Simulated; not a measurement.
# La_Li in LiF (Fm-3m), charge +2, part 2 of 2

Wanted: the geometry of La_Li at charge +2 in LiF (Fm-3m), and the states that it brings. We take a cell of 54 host atoms with 1 Li taken out and 1 La put in.

Plane-wave PAW DFT, PBEsol; relaxation and single points of a defect supercell at fixed charge in a uniform background.

So far: Set-up; Relaxing the atoms, PBEsol.

## (3) Single point

Level of this step: plane-wave PAW DFT, PBEsol; single point of a charged defect supercell on the structure relaxed with PBEsol; PAW set soft_1.

The relaxed structure is kept and the sampling changed to a 2×2×2 shifted mesh. This run also reports how far each state near the gap is spread.

The sampling is now a 2×2×2 shifted mesh.

Input file qp2.point/input.yaml:

```yaml
crystal:
  checkpoint: "../qp2.relax.run"
  host: checkpoint
total_charge: 2
basis:
  ecutwfc: 420
  xc_grid: 2
hamiltonian:
  xc: pbesol
  pseudopotentials: { kind: paw, paw: { folder: soft_1 }, xc_functional: pbe }
kpoints:
  mp_grid: { grid: [2, 2, 2], shift: [0.5, 0.5, 0.5] }
scf:
  occupations: { method: fermi_dirac, width: 0.01 }
  max_iter: 80
output:
  forces: true
  eigenvalues: true
  charged_corrections:
    epsilon: 2.09
    static_epsilon: 9.46
    defect_position: [0.666667, 0.666667, 0.333333]
  eigenstates: { localisation: true }
  populations: true
  band_densities: [{ bands: [v1, v1] }, { bands: [c1, c1] }]
  write_density: true
  write_potential: true
  volumetric_format: npy
checkpoint:
  read: "../qp2.relax.run"
  write: "../qp2.point.run"
  compress: false
  write_wavefunctions: false
  write_every: 100000
```

Command:

```bash
$ dft run input.yaml --threads 4 --pin off --max-ram 7536MiB --backend cpu --events-out ev --progress --plain --runs-dir out
```

Numbers of over 12 decimals in the logs are rounded to 6 here.

Log:

```text
[...]
crystal.checkpoint: the structure is that of <dir>, a `relax` run, at its step 5: its result, under pbesol at a charge of 2 e; 54 atoms read, 0 with a starting moment; crystal.structure_sha256 for this input is
La: projections on atomic orbitals take those of the free atom [Kr 4d10] 4f0 5s2 5p6 5d1 6s2, of charge +0.00 (hamiltonian.pseudopotentials.projection_atoms); the dataset's partial waves leave at most 1.9e-5 of an orbital's norm unspanned inside its sphere
[...]
Crystal: 54 atoms, lattice volume = 434.138 Å³
Basis set: ecut = 420 eV, 8441 PW (Γ), exchange–correlation on 120×120×120 points (8 copies of the dense FFT grid, shifted against one another)
Bands: 192, of which v1, the nominal top of the filled ones, is band 138 counted from 1 (137 counted from 0)
Symmetry: 1 space group operations
[...]
k-points: 4 of 8 (time reversal used)
[...]
Stability of the state it starts from, as read at its close in the unpolarized treatment: not read negative (Ritz values of 1 − χ₀K, real part plus size of imaginary part, from 1.0 to 1.3, by its mixing steps under no symmetry)
[...]
iter 1 solved again at ethr=6.25e-7 eV; its pass at ethr=3.10e-3 eV (dr2=1.72e-3 eV) is discarded
[...]
SCF iter   6: F=-33147.292871 eV  HF=-33147.292871 eV  |F-HF|=1.10e-8  |Δ(HF+E_count)|=   4.10e-8  Δρ=4.17e-6  dr2=4.67e-8  ethr=3.62e-11  ⟨swp⟩=12.0  Hψ=4292  notcnv=0
SCF 1 converged in 6 iterations: F = -33147.292871 eV  dr2 = 4.67e-8
[...]
SCF converged after 6 iterations
Free energy (F): -33147.292871 eV
[...]
Internal energy: -33147.292871 eV  (E = F + TS)
E sigma→0 (E₀):  -33147.292871 eV
Fermi energy:    5.449951 eV
[...]
--- Forces (eV/Å), atoms counted from 1 ---
  atom   1  Li     0.00070199    -0.00064647    -0.00180202
  atom   2  F     -0.00722382    -0.00682370     0.00006150
  [... 25 atoms left out ...]
  atom  28  F     -0.00965239    -0.00613435    -0.01254790
  [... 3 atoms left out ...]
  atom  32  F     -0.00194798    -0.00946226    -0.00444972
  [... 1 atom left out ...]
  atom  34  F      0.01217000     0.00161305     0.01176746
  atom  35  Li     0.00039526    -0.00127036    -0.00041001
  [... 8 atoms left out ...]
  atom  44  F     -0.01257320    -0.00217877    -0.00867964
  [... 1 atom left out ...]
  atom  46  F      0.00121342     0.01499668     0.00433196
  atom  47  Li     0.00045649    -0.00018434    -0.00055277
  [... 2 atoms left out ...]
  atom  50  F      0.01038418     0.00244925     0.01161419
  atom  51  La     0.00097721    -0.00313976     0.00008494
  [... 1 atom left out ...]
  atom  53  Li    -0.00036752     0.00062133    -0.00366056
  [... 1 atom left out ...]
  max |Σ_I F_I| component: 5.02e-6 eV/Å
--- Charged-cell corrections in eV (Makov–Payne, q = +2.000 e, ε = 2.090 of the electrons, 9.460 with the ions) ---
[...]
E_corr1          = +5.256127  (monopole, q²α_M/2εL)
  F Makov-Payne    = n/a  (the rows are of the electrons' constant alone; dft place-levels tells what screens the charge)
[...]
--- Band table (eV) ---
[...]
[... further k-points left out ...]
--- Löwdin populations: 54 sites ---
  site symbol       q [e]
     0     Li      2.2141
     1      F      7.7167
  [... 25 atoms left out ...]
    27      F      7.4887
  [... 3 atoms left out ...]
    31      F      7.4866
  [... 1 atom left out ...]
    33      F      7.4878
    34     Li      2.2079
  [... 8 atoms left out ...]
    43      F      7.4884
  [... 1 atom left out ...]
    45      F      7.4897
    46     Li      2.2080
  [... 2 atoms left out ...]
    49      F      7.4875
    50     La     10.2028
  [... 1 atom left out ...]
    52     Li      2.2079
  [... 1 atom left out ...]
  spilling = 0.005343 (of n_electrons = 276.000000)
--- Band densities, each state counted as filled ---
  window                                       electrons  max residual (eV)  cut levels
  bands: [v1, v1]                               2.000000            9.5e-10           0
  bands: [c1, c1]                               2.000000             1.7e-4           0
```

The job ended after 27 s (4 threads of Arm Neoverse V1, shared host; peak memory 1.8 GiB).

The column dr2 measures how far the density is from self-consistency, as an energy; F and HF (Harris–Foulkes) agree once it is small.

Under PBEsol at a 2×2×2 shifted mesh the largest force component on this structure is 0.01 eV/Å.

From eigenstates.tsv, first k-point; energies on the run's zero. The participation number counts the atoms that a state is spread over, of 54; bands count from 0.

```
spin  band  energy (eV)  occupation  participation  largest share on  share
both   132        1.801        2.00           18.6               F54   0.10
both   133        1.833        2.00           19.9               F40   0.07
both   134        1.889        2.00           16.8               F38   0.09
both   135        1.889        2.00           16.9               F52   0.09
both   136        1.960        2.00           22.9               F12   0.06
both   137        1.961        2.00           22.9               F36   0.06
both   138        8.935        0.00            1.2              La51   0.93
both   139        9.104        0.00            1.2              La51   0.92
both   140        9.105        0.00            1.2              La51   0.92
both   141        9.110        0.00            1.2              La51   0.92
both   142        9.431        0.00            1.2              La51   0.90
```

Under PBEsol at the first k-point of a 2×2×2 shifted mesh, the highest filled state is spread over 23 of 54 atoms, and the lowest empty one, 6.97 eV above it, is spread over 1 of 54 atoms.

Valence electrons by atom (Löwdin), nearest atoms first, with the excess over far atoms of the same element, which can also hold differences between inequivalent host sites (the log counts sites from 0):

```
atom  distance from the centre (Å)  electrons  excess
La51                          0.01     10.203       -
 F28                          2.23      7.489  -0.228
 F46                          2.23      7.490  -0.227
 F34                          2.23      7.488  -0.229
 F44                          2.23      7.488  -0.228
 F32                          2.24      7.487  -0.230
 F50                          2.24      7.487  -0.229
Li35                          3.02      2.208  -0.006
```

Smooth density of the highest filled band in the ac plane at fractional y = 0.667, through the centre, with atoms of Li and La within 0.45 Å of it.

Values in units of 1e-3 Å⁻³, 13 rows by 16 columns, each cell a mean:
```
0.1 0.1 0.4 0.9 0.5 0.2 0.4 0.5 0.7 0.4 0.1 0.2 0.2 0.6 0.7 0.3
0.2 0.3 0.2 0.9 1.0 0.3 0.4 0.5 0.7 0.7 0.2 0.2 0.2 0.4 1.1 0.6
0.4 1.1 0.6 0.2 0.3 0.2 0.9 1.0 0.3 0.3 0.2 0.3 0.7 0.5 0.4 0.4
0.2 0.7 0.8 0.3 0.1 0.1 0.4 0.8 0.4 0.2 0.2 0.1 0.5 0.7 0.4 0.3
0.2 0.2 0.4 0.5 0.2 0.2 0.1 0.1 0.1 0.0 0.0 0.3 0.3 0.5 0.3 0.0
0.3 0.4 0.5 1.3 0.9 0.2 0.1 0.1 0.1 0.1 0.0 0.1 0.3 0.8 1.1 0.4
0.3 0.8 0.4 0.3 0.5 0.2 0.1 0.0 0.1 0.1 0.1 0.1 0.1 0.1 0.6 0.5
0.2 0.5 0.6 0.3 0.2 0.1 0.0 0.1 0.1 0.4 0.3 0.1 0.1 0.1 0.1 0.3
0.1 0.1 0.2 0.1 0.1 0.1 0.1 0.0 0.1 0.2 0.4 0.3 0.1 0.0 0.0 0.1
0.1 0.2 0.4 0.6 0.4 0.3 0.2 0.1 0.1 0.1 0.1 0.4 0.3 0.1 0.1 0.0
0.3 0.5 0.3 0.6 0.7 0.3 0.6 0.4 0.1 0.1 0.1 0.1 0.1 0.0 0.1 0.1
0.3 1.1 1.1 0.4 0.4 0.3 0.6 1.1 0.6 0.2 0.0 0.0 0.1 0.1 0.0 0.1
0.2 0.3 0.5 0.3 0.2 0.2 0.1 0.4 0.4 0.3 0.3 0.0 0.0 0.1 0.1 0.1
```
Columns run along a (8.5 Å), rows up along c (8.5 Å). Atoms in or near the plane, at fractional coordinates: Li at (0.02, 0.98), Li at (0.02, 0.33), Li at (0.00, 0.67), Li at (0.33, 0.00), Li at (0.31, 0.33), Li at (0.31, 0.69), Li at (0.67, 0.98), La at (0.67, 0.33), Li at (0.67, 0.69).

Smooth density of the lowest empty band in the ac plane at fractional y = 0.667, through the centre, with atoms of Li and La within 0.45 Å of it.

Ten steps, logarithmic in the rise over the least value, from '0' (0.0 Å⁻³) to '9' (2.3 Å⁻³), each cell a mean:
```
000000000000000000000000
000000000000000000000000
000000000000000000000000
000000000000000000000000
000000000000000000000000
000000000000000000000000
000000000000000000000000
000000000000000000000000
000000000000000000000000
000000000000000000000000
000000000000000000000000
000000000000011000000000
000000000000013300000000
000000000001225642100000
000000000000257886300000
000000000000027998400000
000000000000015898630000
000000000000013577531000
000000000000001125311000
000000000000000002200000
000000000000000000100000
000000000000000000000000
000000000000000000000000
000000000000000000000000
```
Columns run along a (8.5 Å), rows up along c (8.5 Å). Atoms in or near the plane, at fractional coordinates: Li at (0.02, 0.98), Li at (0.02, 0.33), Li at (0.00, 0.67), Li at (0.33, 0.00), Li at (0.31, 0.33), Li at (0.31, 0.69), Li at (0.67, 0.98), La at (0.67, 0.33), Li at (0.67, 0.69).

Valence density in the ac plane at fractional y = 0.667, through the centre, with atoms of Li and La within 0.45 Å of it. It is the smooth field of the valence electrons, not physical close to the nuclei.

Ten steps, logarithmic in the rise over the least value, from '0' (0.1 e/Å³) to '9' (7.2 e/Å³), each cell a mean:
```
995000169720003897101005
675111024410111576201111
122011100000111122101110
001111100000011001100110
011100100111001001110000
001111552011103541111012
620102797201104885110047
961001699400002897200049
972000267400000476200016
441011101000000001001101
000011100000111000001110
001001110000122210001110
011100000011345432100000
111111210001356664210002
751112674001356666420016
994001798300256666631016
885101588500146666642003
353111135300024666652100
000011100000012456542100
011001100010000123331100
011100000111100001110000
001100121011100000010000
420100476201002530000004
972000499610005884000017
```
Columns run along a (8.5 Å), rows up along c (8.5 Å). Atoms in or near the plane, at fractional coordinates: Li at (0.02, 0.98), Li at (0.02, 0.33), Li at (0.00, 0.67), Li at (0.33, 0.00), Li at (0.31, 0.33), Li at (0.31, 0.69), Li at (0.67, 0.98), La at (0.67, 0.33), Li at (0.67, 0.69).

From the caveats of place-levels on the PBEsol run of this state at a 2×2×2 shifted mesh, each cut to its opening words:

- charge +2: it parts from the run at its places by a charge that spreads by about 1.4 Å along one vector (1.2 Å or more is wide), by its potential at epsilon 2.09, taken [...]
- charge +2: its alignment with the host at atomic sites is doubtful: the cell is too small to show whether the defect's potential has decayed: take a larger one

## (4) Outcome

```yaml
charge: +2
total_moment: none, the run has no spin polarisation
energy_gained_in_the_first_finished_relaxation_of_this_state_as_set_up: 5.58 eV, from the randomly displaced start
largest_displacement_from_the_ideal_sites: 0.23 Å
neighbours_of_la51: F 2.23, F 2.23, F 2.23, F 2.23, F 2.23, F 2.23 Å
move_of_la51_off_its_site: 0.01 Å
highest_filled_state_at_the_first_k_point: spread over 23 of 54 atoms
lowest_empty_state_at_the_first_k_point: 6.97 eV above it, spread over 1 of 54 atoms
```

In words: At charge +2 the cell relaxes by 5.58 eV from its start (a figure that depends in part on that start) in its first finished relaxation; after the last one (PBEsol) atoms stand up to 0.23 Å from the ideal sites; at the first k-point the highest filled state is spread over 23 of 54 atoms and the lowest empty one lies 6.97 eV above it. place-levels (PBEsol) holds charge +2 at 0 μB, and puts (+2/+1) at 6.85 eV above the valence top, with a gap of 9.06 eV. The energy fell by 5.576 eV from the randomly displaced start; against the sites as typed, F32 ends farthest off, by 0.23 Å, once the mean shift is taken out. Against a neutral run at the same places, place-levels reads the difference in charge as wide (1.41 Å where it is widest against the cell, wide from 1.20 Å); the carrier so read can be that of either run. Keep in mind: the images are only 8.5 Å apart; PBEsol makes the gap too small and tends to spread out bound carriers; spin–orbit coupling, which can matter with heavy atoms, is left out.

[Logs are printed without paths, hosts, clocks, repeated set-up lines and the standing remarks that a program may print on its own settings, such as how far it seeks lower states.]

[Hosts, paths, dates, database ids (printed as entryN), source tags and the programs' standing remarks are cut or masked in the printed files.]

[A defect's name tells the site on which it was built; relaxed atoms can leave that site.]

[For some hosts the program warned that the k-mesh of the response run may be too coarse for force constants and the static dielectric constant; such warnings are not shown here.]
